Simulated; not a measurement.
**NaC3O3 (Fddd): how far the smearing width must go**

A convergence test: the same geometry at several values of the smearing width.

Program: an electronic-structure code. Level of theory: Kohn-Sham DFT, LDA, PAW, plane waves. Results are calculated unless marked as measured.

**1. Starting point**

The cell holds 112 atoms: 16 Na, 48 C and 48 O. Its edges and angles: a = 7.925 Å, b = 11.483 Å, c = 14.321 Å, α = 90.0°, β = 90.0°, γ = 90.0°. NaC3O3, space group Fddd, entry of the Crystallography Open Database, 1 x 1 x 1 conventional cells; every coordinate displaced by a Gaussian of 0.06 A.

**2. Running it**

The script builds the cell with ASE, from fixed seeds where it draws at random, so the run can be repeated from this text alone. The 2×1×1 mesh puts more points along the shorter directions, so that along the periodic directions points times cell width come to 11.4 Å or more. No cutoff is typed, so the potentials' recommended one is used (420 eV). The narrowest smearing is the reference; the free energy moves with the width through its entropy term.

Input file converge.py:

```python
import time
import warnings
import numpy as np
from ase.spacegroup import crystal
import dft as az

warnings.simplefilter("ignore", az.DeckWarning)
u = crystal(['Na', 'C', 'C', 'O', 'O'], [[0.75, 0.89866, 0.25], [0.75, 0.25, 0.14763], [0.90931, 0.24505, 0.19948], [0.75, 0.25, 0.43972], [0.95365, 0.73136, 0.34287]],
            spacegroup=70, setting=1, cellpar=[7.9248, 11.4835, 14.3208, 90, 90, 90])
atoms = u.repeat([1, 1, 1])
atoms.rattle(0.06, seed=30079)
atoms.wrap()
print(atoms.get_chemical_formula(), "-", len(atoms), "atoms; cell", atoms.cell.cellpar().round(3))

base = (
    az.Crystal.from_ase(atoms)
    .calculation()
    .functional("lda")
    .kpoints(2, 1, 1)
    .forces()
    .band_table()
)

def gap_of(report):
    e = np.concatenate(report["eigenvalues_ev"]); f = np.concatenate(report["occupations"])
    f = f / f.max()  # a half-filled level counts on both sides, so the gap is then zero
    return e[f > 0.3].max(), e[f < 0.7].min()

rows = []
for width in [0.5, 0.3, 0.2, 0.1, 0.05, 0.02]:
    start = time.time()
    try:
        r = base.occupations("gaussian", width=width).run(threads=4).report
    except az.DftError as error:
        print(width, 'failed:', str(error)[:110])
        continue
    homo, lumo = gap_of(r)
    rows.append((width, r['free_energy_ev'] / len(atoms), np.array(r['forces_ev_ang']), max(lumo - homo, 0), np.nan, r['n_iterations'], time.time() - start))
    print(width, f"F = {r['free_energy_ev']:.4f} eV, {r['n_iterations']} iterations, {time.time() - start:.0f} s", flush=True)

ref = rows[-1]
scale = np.sqrt(np.mean(ref[2] ** 2))
print(f"r.m.s. force of the reference: {scale:.3f} eV/A")
print("   width  dE (meV/atom)  dF rms (meV/A)  dF (%)  gap (eV)  iter  time (s)")
for name, e, f, gap, p, n, t in rows:
    df = np.sqrt(np.mean((f - ref[2]) ** 2))
    print(f"{str(name):>8s} {1000 * (e - ref[1]):14.2f} {1000 * df:15.2f} {100 * df / scale:7.2f} {gap:9.3f} {n:5d} {t:9.1f}")
```

Started as:

```bash
$ python converge.py
```

Output:

```text
C48Na16O48 - 112 atoms; cell [ 7.925 11.484 14.321 90.    90.    90.   ]
0.5 F = -61739.5654 eV, 8 iterations, 30 s
0.3 F = -61739.2329 eV, 10 iterations, 30 s
0.2 F = -61739.1817 eV, 15 iterations, 37 s
0.1 F = -61739.1714 eV, 15 iterations, 37 s
0.05 F = -61739.1714 eV, 15 iterations, 39 s
0.02 F = -61739.1714 eV, 15 iterations, 39 s
r.m.s. force of the reference: 4.056 eV/A
   width  dE (meV/atom)  dF rms (meV/A)  dF (%)  gap (eV)  iter  time (s)
     0.5          -3.52          102.95    2.54     0.707     8      30.4
     0.3          -0.55           41.95    1.03     0.587    10      29.7
     0.2          -0.09           14.69    0.36     0.500    15      37.1
     0.1          -0.00            0.26    0.01     0.441    15      36.7
    0.05          -0.00            0.00    0.00     0.439    15      38.7
    0.02           0.00            0.00    0.00     0.439    15      38.9
```

Elapsed: 3.5 min, on 4 threads of Arm Neoverse V2, shared host; peak memory 4.8 GiB.

**3. Outcome**

| Quantity | Value |
| --- | --- |
| reference run | 0.02, 39 s |
| r.m.s. force component of the reference | 4.06 eV/Å |
| largest r.m.s. force difference | 103 meV/Å (0.5) |
| smallest r.m.s. force difference | 0.00122 meV/Å (0.05) |
| energy differences | -3.52 to 0 meV/atom |

In words: Widths up to 0.2 eV keep the forces within 1 % of those at the narrowest. That holds here because a gap keeps the occupations nearly whole; it need not in a metal. The cell is far from relaxed, so 1 % of its forces is a lenient mark. The library's default PAW files were made with PBE. The k-sampling is coarse for a crystal this narrow and wasn't tested: gaps can be off by tenths of an eV or more and small forces by their own size; differences on the same mesh are the more reliable part, a hybrid's apart.

[Logs are printed without paths, hosts, clocks, repeated set-up lines and the standing remarks that a program may print on its own settings, such as how far it seeks lower states.]

[Hosts, paths, dates, database ids (printed as entryN), source tags and the programs' standing remarks are cut or masked in the printed files.]

[Scripts of this kind were picked in part by their result: those with far moves, changed bonds, near-zero gaps or large misses at database cells are mostly left out.]
